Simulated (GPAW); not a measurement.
## A GW run on Ga2O3 (R-3c) in GPAW, with inputs changed

A base run on Ga2O3 (R-3c), then changed inputs.

Main program and level: GPAW 26.7.0; PBE and many-body steps on it, plane waves.

## (1) Starting point

It takes space group R-3c (No. 167, trigonal). The conventional cell has a = 4.997 Å, b = 4.997 Å, c = 13.451 Å, α = 90.00°, β = 90.00°, γ = 120.00°. Nearest to Ga lie 6 O at 1.93 to 2.08 Å. O has 4 Ga at 1.93 to 2.08 Å nearest. Farther neighbours and most contacts between anions are not listed.

Structure file:

```xyz
10
Lattice="2.4987 1.4426 4.4835 -2.4987 1.4426 4.4835 0.0000 -2.8852 4.4835" Properties=species:S:1:pos:R:3 pbc="T T T"
Ga    0.0000    0.0000   11.5082
Ga    0.0000    0.0000    8.6678
Ga    0.0000    0.0000    1.9425
Ga    0.0000    0.0000    4.7829
O     0.7575    1.5732    5.6044
O     0.9837   -1.4426    5.6044
O    -1.7412   -0.1306    5.6044
O    -0.7575   -1.5732    7.8462
O     1.7412    0.1306    7.8462
O    -0.9837    1.4426    7.8462
```

The cell and positions are those that the Materials Project relaxed with its own functionals (PBE, PBE+U or r2SCAN), kept fixed. This is not the form that Ga2O3 usually takes at ambient conditions.

## (2) Base

This step: GPAW 26.7.0; G0W0 on PBE, plane waves, PAW.

Now the one-shot GW correction: screening in the RPA, then the self-energy of the levels asked for.

run.py

```python
import json
import numpy as np
from gpaw.mpi import world
from gpaw.response.g0w0 import G0W0

gw = G0W0('full.gpw',
    filename='gw',
    kpts=[0, 2],
    bands=(22, 26),
    ecut=48,
    nbands=73,
    integrate_gamma='WS',
    ppa=True)
gw.calculate()
res = {mode: {k: v for k, v in r.items() if k != 'sigma_eskwn'}
       for mode, r in gw.all_results.items()}

if world.rank == 0:
    with open('result.json', 'w') as f:
        json.dump(res, f, default=lambda x: x.tolist())
```

On the command line:

```sh
$ mpirun -n 4 gpaw python run.py
```

Numbers of over 12 decimals in the logs are rounded to 6 here.

Output:

```text
Using integrator: PointIntegrator
FrequencyGridDescriptor(from 0.000+0.000j to 0.000+27.211j eV, 2 points)
Nonperiodic BCs:  [False False False]
Using integrator: PointIntegrator
FrequencyGridDescriptor(from 0.000+0.000j to 0.000+27.211j eV, 2 points)
Nonperiodic BCs:  [False False False]
  ___  _ _ _
 |   || | | |
 | | || | | |
 |__ ||_____|
 |___|

BZ k-points: Symmetries present (total): 6

  [... matrices ...]
64 k-points: 4 x 4 x 4 Monkhorst-Pack grid + [1/8,1/8,1/8]
14 k-points in the irreducible part of the Brillouin zone
       k-points in crystal coordinates                weights
   0:     0.00000000    0.00000000    0.00000000          1/64
   1:     0.25000000    0.00000000   -0.25000000          6/64
   2:     0.25000000    0.00000000    0.00000000          6/64
   3:     0.25000000    0.25000000   -0.25000000          6/64
   4:     0.25000000    0.25000000    0.00000000          6/64
   5:     0.25000000    0.25000000    0.25000000          2/64
   6:     0.50000000    0.00000000    0.00000000          3/64
   7:     0.50000000    0.00000000    0.25000000          6/64
   8:     0.50000000    0.25000000   -0.25000000          6/64
   9:     0.50000000    0.25000000    0.00000000          6/64
          ...
  13:     0.50000000    0.50000000    0.50000000          1/64

Distributing spins, k-points and bands (1 x 2 x 4) over 4 processes
Number of blocks: 1

Quasi particle states:
k-points (IBZ indices): [0, 2]
Band range: (22, 26)
  [... matrices ...]
Computational parameters:
Plane wave cut-off: 48 eV
Number of bands: 73
Coulomb cutoff: None
Broadening: 0.1 eV

fxc modes: GW
Kernel: RPA
Using Godby-Needs plasmon-pole approximation:
  Fitting energy: i*E0, E0 = 1.000 Hartree
Summing all q:

Calculating screened Coulomb potential
No Coulomb truncation
FrequencyGridDescriptor(from 0.000+0.000j to 0.000+27.211j eV, 2 points)
Removing empty qpoint cache files...

Calculating chi0 body with:
    Ground state adapter containing:
    Number of spins: 1
    Number of kpoints: 64
    Number of irreducible kpoints: 14
    Number of completely occupied states: 24
    Number of partially occupied states: 24
    Occupied states memory: 12.0 M / cpu

    Linear response parametrization:
    q_c: [0.0, 0.0, 0.0]
    Number of frequency points: 2
    Planewave cutoff: 48.0
    Number of bands: 73
    Number of planewaves: 65
    Broadening (eta): 1e-06
    comm.size: 4
    kncomm.size: 4
    blockcomm.size: 1

    Memory estimate of potentially large arrays:
        chi0_wGG: 0.128937 M / cpu
Integrating chi0 body.

Symmetries of q_c:
    Direct symmetries (Uq -> q): 6
    Indirect symmetries (TUq -> q): 0
In total 6 allowed symmetries.

  [... matrices ...]
14 groups of equivalent kpoints. 78.125% reduction.

Integral kind: response function
Integrating chi0 head and wings.

Symmetries of q_c:
    Direct symmetries (Uq -> q): 6
    Indirect symmetries (TUq -> q): 0
In total 6 allowed symmetries.

  [... matrices ...]
14 groups of equivalent kpoints. 78.125% reduction.

Integral kind: response function wings

Calculating chi0 body with:
    Ground state adapter containing:
    Number of spins: 1
    Number of kpoints: 64
    Number of irreducible kpoints: 14
    Number of completely occupied states: 24
    Number of partially occupied states: 24
    Occupied states memory: 12.0 M / cpu

    Linear response parametrization:
[... the further q-points ...]

Results:
f:      Occupation numbers
eps:     KS-eigenvalues [eV]
vxc:     KS vxc [eV]
exx:     Exact exchange [eV]
sigma:   Self-energies [eV]
dsigma:  Self-energy derivatives
Z:       Renormalization factors
qp:      QP-energies [eV]

k-point 0 (0): (0.000, 0.000, 0.000)                GW
band       f     eps     vxc     exx   sigma  dsigma       Z      qp
                                                                   GW
  22   1.000   5.442 -21.251 -26.508   4.888  -0.262   0.792   5.149
  23   1.000   5.442 -21.251 -26.508   4.887  -0.262   0.792   5.149
  24   0.000   8.469 -17.975 -13.546  -2.589  -0.179   0.848  10.029
  25   0.000  12.337 -18.840 -13.105  -2.867  -0.200   0.833  14.726

k-point 1 (2): (0.250, 0.000, 0.000)                GW
band       f     eps     vxc     exx   sigma  dsigma       Z      qp
                                                                   GW
  22   1.000   5.486 -21.256 -26.616   4.929  -0.263   0.792   5.145
  23   1.000   5.623 -21.507 -26.861   4.927  -0.263   0.792   5.285
  24   0.000  10.056 -19.209 -14.668  -2.393  -0.196   0.836  11.851
  25   0.000  12.167 -18.493 -12.868  -2.878  -0.197   0.835  14.462
```

Run time: 2 min. Hardware: 4 MPI ranks of Intel Xeon Platinum 8488C (Sapphire Rapids), shared host; peak memory 2.3 GiB; 8.1 min of CPU time.

Numbers from this step:

```yaml
g0w0_gap_on_the_points_computed: 4.744 eV
least_direct_g0w0_gap_on_the_computed_points: 4.880 eV
z_at_the_valence_top: 0.7920
z_at_the_conduction_bottom: 0.8482
starting_gap_on_the_mesh: 2.845 eV
k_of_the_valence_top: 0.25, 0, 0
k_of_the_conduction_bottom: 0, 0, 0
```

The gap on the mesh goes from 2.85 eV to 4.74 eV, a correction of +1.90 eV.

## (3) No empty band in the sums

Changes to run.py since step 2:

```diff
@@ -9,4 +9,4 @@
     bands=(22, 26),
-    ecut=48,
-    nbands=73,
+    ecut=64,
+    nbands=24,
     integrate_gamma='WS',
```

On the command line:

```sh
$ mpirun -n 4 gpaw python run.py
```

Output:

```text
Using integrator: PointIntegrator
FrequencyGridDescriptor(from 0.000+0.000j to 0.000+27.211j eV, 2 points)
Nonperiodic BCs:  [False False False]
Using integrator: PointIntegrator
FrequencyGridDescriptor(from 0.000+0.000j to 0.000+27.211j eV, 2 points)
Nonperiodic BCs:  [False False False]
  ___  _ _ _
 |   || | | |
 | | || | | |
 |__ ||_____|
 |___|

BZ k-points: Symmetries present (total): 6

  [... matrices ...]
64 k-points: 4 x 4 x 4 Monkhorst-Pack grid + [1/8,1/8,1/8]
14 k-points in the irreducible part of the Brillouin zone
       k-points in crystal coordinates                weights
   0:     0.00000000    0.00000000    0.00000000          1/64
   1:     0.25000000    0.00000000   -0.25000000          6/64
   2:     0.25000000    0.00000000    0.00000000          6/64
[...]
9:     0.50000000    0.25000000    0.00000000          6/64
          ...
  13:     0.50000000    0.50000000    0.50000000          1/64

Distributing spins, k-points and bands (1 x 2 x 4) over 4 processes
Number of blocks: 1

Quasi particle states:
k-points (IBZ indices): [0, 2]
Band range: (22, 26)
  [... matrices ...]
Computational parameters:
Plane wave cut-off: 64 eV
Number of bands: 24
Coulomb cutoff: None
Broadening: 0.1 eV

fxc modes: GW
Kernel: RPA
Using Godby-Needs plasmon-pole approximation:
  Fitting energy: i*E0, E0 = 1.000 Hartree
Summing all q:

Calculating screened Coulomb potential
No Coulomb truncation
FrequencyGridDescriptor(from 0.000+0.000j to 0.000+27.211j eV, 2 points)
Removing empty qpoint cache files...

Calculating chi0 body with:
    Ground state adapter containing:
    Number of spins: 1
    Number of kpoints: 64
    Number of irreducible kpoints: 14
    Number of completely occupied states: 24
    Number of partially occupied states: 24
[...]
Number of frequency points: 2
    Planewave cutoff: 64.0
    Number of bands: 24
    Number of planewaves: 119
    Broadening (eta): 1e-06
    comm.size: 4
    kncomm.size: 4
    blockcomm.size: 1

    Memory estimate of potentially large arrays:
        chi0_wGG: 0.432159 M / cpu
Integrating chi0 body.

Symmetries of q_c:
    Direct symmetries (Uq -> q): 6
    Indirect symmetries (TUq -> q): 0
In total 6 allowed symmetries.

  [... matrices ...]
14 groups of equivalent kpoints. 78.125% reduction.

Integral kind: response function
Integrating chi0 head and wings.

Symmetries of q_c:
    Direct symmetries (Uq -> q): 6
    Indirect symmetries (TUq -> q): 0
In total 6 allowed symmetries.

  [... matrices ...]
14 groups of equivalent kpoints. 78.125% reduction.

Integral kind: response function wings

Calculating chi0 body with:
    Ground state adapter containing:
    Number of spins: 1
    Number of kpoints: 64
    Number of irreducible kpoints: 14
    Number of completely occupied states: 24
    Number of partially occupied states: 24
    Occupied states memory: 12.0 M / cpu

    Linear response parametrization:
[... the further q-points ...]

Results:
f:      Occupation numbers
eps:     KS-eigenvalues [eV]
vxc:     KS vxc [eV]
exx:     Exact exchange [eV]
sigma:   Self-energies [eV]
dsigma:  Self-energy derivatives
Z:       Renormalization factors
qp:      QP-energies [eV]

k-point 0 (0): (0.000, 0.000, 0.000)                GW
band       f     eps     vxc     exx   sigma  dsigma       Z      qp
                                                                   GW
  22   1.000   5.442 -21.251 -26.508     nan     nan     nan     nan
  23   1.000   5.442 -21.251 -26.508     nan     nan     nan     nan
  24   0.000   8.469 -17.975 -13.546     nan     nan     nan     nan
[...]
k-point 1 (2): (0.250, 0.000, 0.000)                GW
band       f     eps     vxc     exx   sigma  dsigma       Z      qp
                                                                   GW
[...]
24   0.000  10.056 -19.209 -14.668     nan     nan     nan     nan
  25   0.000  12.167 -18.493 -12.868     nan     nan     nan     nan
```

Wall time 37 s (4 MPI ranks); peak memory 2.3 GiB; 2.4 min of CPU time.

The run ended normally, though the input holds a fault or crude settings.

The fault put into this input: no empty band in the sums.

## (4) Side by side

Times are wall times on 4 MPI ranks of Intel Xeon Platinum 8488C (Sapphire Rapids), shared host, good to a factor of about two.

| run | mesh | bands | screening cutoff (eV) | DFT gap (eV) | gap on the mesh (eV) | direct (eV) | time |
| --- | --- | --- | --- | --- | --- | --- | --- |
| base | 4×4×4 | 73 | 48 | 2.845 | 4.744 | 4.880 | 2 min |

## (5) Summary of results

- base: 4.744 eV
- known limits: not at the basis limit; no spin-orbit coupling

Bands and cutoff are finite, so the gap is not at the basis limit. The miss can reach some tenths of an eV and take either sign; the mesh is an error of its own. These stock PAW sets were not made for GW; the filled d or f shell of Ga lies in the frozen core, which bears on start and correction. In the G0W0 run levels were corrected at 2 k points alone, so a gap called «on the mesh» is the least over those, and an edge elsewhere would be missed. The many-body steps are scalar-relativistic: spin-orbit coupling is not in them.

[Paths, hosts, dates, memory and timing lines, banners, echoed tables and standing remarks are left out of the program output.]

[Logs are printed without paths, hosts, clocks, repeated set-up lines and the standing remarks that a program may print on its own settings, such as how far it seeks lower states.]

[Runs of the session that timed out or met a known fault of the program may be left out.]

[Hosts, paths, dates, database ids (printed as entryN), source tags and the programs' standing remarks are cut or masked in the printed files.]
